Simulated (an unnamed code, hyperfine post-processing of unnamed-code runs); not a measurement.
# A contact shift by hand: 23Na in NaTiSi2O6

A spin-polarised calculation (DFT, PBEsol+U, plane-wave PAW, default files (PAW set soft_2), collinear spin, scalar-relativistic; the unnamed code) with all Ti moments parallel (S = 0.5 each) puts a spin density ρ↑ − ρ↓ of 0.009224 e/Å³, counted along the moments, at one Na nucleus (3 Ti through links of 91 to 95° (4) and 103° (2)). Take g = 2, spin-only moments and Θ = 0 K (a pure Curie law); γ/2π of 23Na is 11.2688 MHz/T.

**Task.** Find the contact field, the hyperfine constant and the contact shift at 330 K and 250 K, supposing that the crystal is a paramagnet with these local moments at both.

1. A spin density ρ_s carries a moment density μB ρ_s, and the contact field is B_c = (2μ₀/3) μB ρ_s. For 1 e/Å³ that is 7.769 T, so B_c = 0.07166 T.

2. With H = A S·I summed over the ions, A = γB_c/(2πS) = 11.2688 × 0.07166 / 0.5 = 1.62 MHz.

3. In a field B0 the paramagnet reaches only a fraction of saturation, M/M_sat = g μB (S + 1) B0 / [3 k_B (T − Θ)]. At 330 K this is 2.0355e-03 per tesla, or 0.478 % at 2.35 T.

4. The shift is that fraction of B_c over B0, so B0 drops out: δ = 0.07166 × 2.0355e-03 × 10⁶ = 146 ppm at 330 K.

5. At 250 K it scales by (330 − Θ)/(250 − Θ) = 1.320, to 193 ppm.

6. The sign says that the spin at the nucleus is parallel to the Ti moments, as where half-filled orbitals delocalise onto the site. Over this level and the 2 others of the session's ladder with the same moment and an open gap (any hybrids aside), the field runs from 0.0681 to 0.0934 T. Spin flips in this cell gave a rough Θ of -39 K, not relied on, which would scale the first shift by 0.89. Orbital and pseudocontact parts are not included.

The run (unnamed code, SCF and fields at the nuclei, PBEsol+U, spin-polarised, NaTiSi2O6, 20 atoms, k-mesh 5×4×4, cutoff 420 eV) took 74 s on 4 threads of Arm Neoverse V1, shared host.

[Hosts, paths, dates, database ids (printed as entryN), source tags and the programs' standing remarks are cut or masked in the printed files.]
